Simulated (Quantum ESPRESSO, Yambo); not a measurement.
# PbSe (Clausthalite): a self-consistent loop beyond G0W0, cycle by cycle, part 2 of 2

Aim: iterate the self-energy on PbSe (Clausthalite) and follow the gap from cycle to cycle.

Quantum ESPRESSO 7.5 and Yambo 5.3.0; PBE and many-body steps on it, plane waves. Known limits of the many-body steps: not at the basis limit; model gap, bands may invert with spin-orbit coupling; no spin-orbit coupling; coarse k mesh.

So far. Step 5 (evGW0, cycle 1): Against G0W0 in Yambo (4×4×4 mesh, 107 bands, screening to 149.7 eV, Godby-Needs plasmon pole), the gap moves by +0.015 eV. Step 6 (evGW0, cycle 2): Against the cycle before, the gap moves by +0.002 eV.

## (7) evGW, cycle 1

This step: evGW on PBE, plane waves, norm-conserving pseudopotentials.

Input file gw4.in:

```
HF_and_locXC
gw0
dyson
ppa
em1d
rim_cut
RandQpts= 1000000
RandGvec= 1 RL
EXXRLvcs= 104 Ry
VXCRLvcs= 416 Ry
Chimod= "HARTREE"
% BndsRnXp
 1 | 107 |
%
NGsBlkXp= 11 Ry
% LongDrXp
 1 | 1 | 1 |
%
% GbndRnge
 1 | 107 |
%
DysSolver= "n"
ExtendOut
PPAPntXp= 27.21138 eV
% QPkrange
 1 | 8 | 20 | 27 |
%
GfnQPdb= "E < ./gw1/ndb.QP"
XfnQPdb= "E < ./gw1/ndb.QP"
```

On the command line:

```sh
$ OMP_NUM_THREADS=1 mpirun -n 4 yambo -F gw4.in -J gw4 -C gw4 > gw4.log
```

Output:

```text
 Yambo, version 5.3.0

 [02] CORE Variables Setup
 =========================

  [... cell, symmetries and grids as in the set-up ...]

  [02.05] Energies & Occupations
  ==============================

  [X] === General ===
  [X] Electronic Temperature                        :  0.000000  0.000000 [eV K]
  [X] Bosonic    Temperature                        :  0.000000  0.000000 [eV K]
  [X] Finite Temperature mode                       : no
  [X] El. density                                   :  0.80221E+24 [cm-3]
[...]
Sx RL components                                 :   6975

   QP @ state[ 1 ] K range                          :   1   8
   QP @ state[ 1 ] b range                          :  20  27
   GF energies kind                                 : Perdew, Burke & Ernzerhof(X)+Perdew, Burke & Ernzerhof(C)+ E < ./gw1/ndb.QP + @E Fit
   GF WF`s kind                                     : Perdew, Burke & Ernzerhof(X)+Perdew, Burke & Ernzerhof(C)
   Xs energies kind                                 : Perdew, Burke & Ernzerhof(X)+Perdew, Burke & Ernzerhof(C)
   Xs WF`s kind                                     : Perdew, Burke & Ernzerhof(X)+Perdew, Burke & Ernzerhof(C)

 [15] Game Over & Game summary
```

Numbers from this step:

```
quasiparticle gap on the mesh                         : 0.3656 eV
gap of the density functional on the mesh             : 0.2975 eV
k of the valence top                                  : 0, 0, -0.5
k of the conduction bottom                            : 0, 0, -0.5
least direct quasiparticle gap on the computed points : 0.3656 eV
```

Against G0W0 in Yambo (4×4×4 mesh, 107 bands, screening to 149.7 eV, Godby-Needs plasmon pole), the gap moves by +0.044 eV.

The program's own table gives 0.370 eV, which is too large where the input levels are shifted: this version takes Σc at the unshifted level E₀, yet steps from the shifted one. The value above is the Newton step from E₀, E₀ + Z(Σc + Σx − Vxc), rebuilt from the printed columns.

## (8) evGW, cycle 2

gw5.in, as its differences from gw4.in of step 7:

```diff
@@ -27,3 +27,3 @@
 %
-GfnQPdb= "E < ./gw1/ndb.QP"
-XfnQPdb= "E < ./gw1/ndb.QP"
+GfnQPdb= "E < ./gw4_fix/ndb.QP"
+XfnQPdb= "E < ./gw4_fix/ndb.QP"
```

On the command line:

```sh
$ OMP_NUM_THREADS=1 mpirun -n 4 yambo -F gw5.in -J gw5 -C gw5 > gw5.log
```

Output:

```text
 Yambo, version 5.3.0

 [02] CORE Variables Setup
 =========================

  [... cell, symmetries and grids as in the set-up ...]

  [02.05] Energies & Occupations
  ==============================

  [X] === General ===
  [X] Electronic Temperature                        :  0.000000  0.000000 [eV K]
  [X] Bosonic    Temperature                        :  0.000000  0.000000 [eV K]
  [X] Finite Temperature mode                       : no
  [X] El. density                                   :  0.80221E+24 [cm-3]
[...]
Sx RL components                                 :   6975

   QP @ state[ 1 ] K range                          :   1   8
   QP @ state[ 1 ] b range                          :  20  27
   GF energies kind                                 : Perdew, Burke & Ernzerhof(X)+Perdew, Burke & Ernzerhof(C)+ E < ./gw1/ndb.QP + @E Fit+ E < ./gw4_fix/
   GF WF`s kind                                     : Perdew, Burke & Ernzerhof(X)+Perdew, Burke & Ernzerhof(C)
   Xs energies kind                                 : Perdew, Burke & Ernzerhof(X)+Perdew, Burke & Ernzerhof(C)
   Xs WF`s kind                                     : Perdew, Burke & Ernzerhof(X)+Perdew, Burke & Ernzerhof(C)

 [15] Game Over & Game summary
```

This step gave:

| Property | Result |
| --- | --- |
| quasiparticle gap on the mesh | 0.3793 eV |
| gap of the density functional on the mesh | 0.2975 eV |
| k of the valence top | 0, 0, -0.5 |
| k of the conduction bottom | 0, 0, -0.5 |
| least direct quasiparticle gap on the computed points | 0.3793 eV |

Against the cycle before, the gap moves by +0.014 eV.

The program's own table gives 0.392 eV, which is too large where the input levels are shifted: this version takes Σc at the unshifted level E₀, yet steps from the shifted one. The value above is the Newton step from E₀, E₀ + Z(Σc + Σx − Vxc), rebuilt from the printed columns.

## (9) evGW, cycle 3

gw6.in, as its differences from gw5.in of step 8:

```diff
@@ -27,3 +27,3 @@
 %
-GfnQPdb= "E < ./gw4_fix/ndb.QP"
-XfnQPdb= "E < ./gw4_fix/ndb.QP"
+GfnQPdb= "E < ./gw5_fix/ndb.QP"
+XfnQPdb= "E < ./gw5_fix/ndb.QP"
```

On the command line:

```sh
$ OMP_NUM_THREADS=1 mpirun -n 4 yambo -F gw6.in -J gw6 -C gw6 > gw6.log
```

Output:

```text
 Yambo, version 5.3.0

 [02] CORE Variables Setup
 =========================

  [... cell, symmetries and grids as in the set-up ...]

  [02.05] Energies & Occupations
  ==============================

  [X] === General ===
  [X] Electronic Temperature                        :  0.000000  0.000000 [eV K]
  [X] Bosonic    Temperature                        :  0.000000  0.000000 [eV K]
  [X] Finite Temperature mode                       : no
  [X] El. density                                   :  0.80221E+24 [cm-3]
[...]
Sx RL components                                 :   6975

   QP @ state[ 1 ] K range                          :   1   8
   QP @ state[ 1 ] b range                          :  20  27
   GF energies kind                                 : Perdew, Burke & Ernzerhof(X)+Perdew, Burke & Ernzerhof(C)+ E < ./gw1/ndb.QP + @E Fit+ E < ./gw4_fix/
   GF WF`s kind                                     : Perdew, Burke & Ernzerhof(X)+Perdew, Burke & Ernzerhof(C)
   Xs energies kind                                 : Perdew, Burke & Ernzerhof(X)+Perdew, Burke & Ernzerhof(C)
   Xs WF`s kind                                     : Perdew, Burke & Ernzerhof(X)+Perdew, Burke & Ernzerhof(C)

 [15] Game Over & Game summary
```

Numbers from this step:

```
quasiparticle gap on the mesh                         : 0.3831 eV
gap of the density functional on the mesh             : 0.2975 eV
k of the valence top                                  : 0, 0, -0.5
k of the conduction bottom                            : 0, 0, -0.5
least direct quasiparticle gap on the computed points : 0.3831 eV
```

Against the cycle before, the gap moves by +0.004 eV.

The program's own table gives 0.398 eV, which is too large where the input levels are shifted: this version takes Σc at the unshifted level E₀, yet steps from the shifted one. The value above is the Newton step from E₀, E₀ + Z(Σc + Σx − Vxc), rebuilt from the printed columns.

## (10) The runs together

```
           run   mesh  bands  screening cutoff (eV)  DFT gap (eV)  gap on the mesh (eV)  direct (eV)
          G0W0  4×4×4    107                  149.7         0.298                 0.321        0.321
evGW0, cycle 1  4×4×4    107                  149.7         0.298                 0.336        0.336
evGW0, cycle 2  4×4×4    107                  149.7         0.298                 0.338        0.338
 evGW, cycle 1  4×4×4    107                  149.7         0.298                 0.366        0.366
 evGW, cycle 2  4×4×4    107                  149.7         0.298                 0.379        0.379
 evGW, cycle 3  4×4×4    107                  149.7         0.298                 0.383        0.383
```

## (11) Summary of results

| Property | Result |
| --- | --- |
| G0W0 | 0.321 eV |
| evGW0, cycle 1 | 0.336 eV |
| evGW0, cycle 2 | 0.338 eV |
| evGW, cycle 1 | 0.366 eV |
| evGW, cycle 2 | 0.379 eV |
| evGW, cycle 3 | 0.383 eV |
| known limits | not at the basis limit; model gap, bands may invert with spin-orbit coupling; no spin-orbit coupling; coarse k mesh |

**Reading.** evGW0 ends at 0.34 eV, +0.02 eV from G0W0, after 2 cycles; the last moved the gap by 0.002 eV. evGW ends at 0.38 eV, +0.06 eV from G0W0, after 3 cycles; the last moved the gap by 0.004 eV. Bands and cutoff are finite, so the gap is not at the basis limit. The miss can reach some tenths of an eV and take either sign; the mesh is an error of its own. The 4×4×4 mesh is coarse for this cell, which bears on the long-range parts of exchange and screening. Where an edge is built on 6p states of lead, bismuth or thallium, scalar-relativistic gaps usually stand too wide, by a few tenths to over one eV. With atoms this heavy and so narrow a gap, spin-orbit coupling can invert the bands. These scalar-relativistic gaps are then model values, not to be set against experiment, and a spin-orbit change taken from DFT can't simply be added.

[Paths, hosts, dates, memory and timing lines, banners, echoed tables and standing remarks are left out of the program output.]

[Logs are printed without paths, hosts, clocks, repeated set-up lines and the standing remarks that a program may print on its own settings, such as how far it seeks lower states.]

[Runs of the session that timed out or met a known fault of the program may be left out.]

[Hosts, paths, dates, database ids (printed as entryN), source tags and the programs' standing remarks are cut or masked in the printed files.]
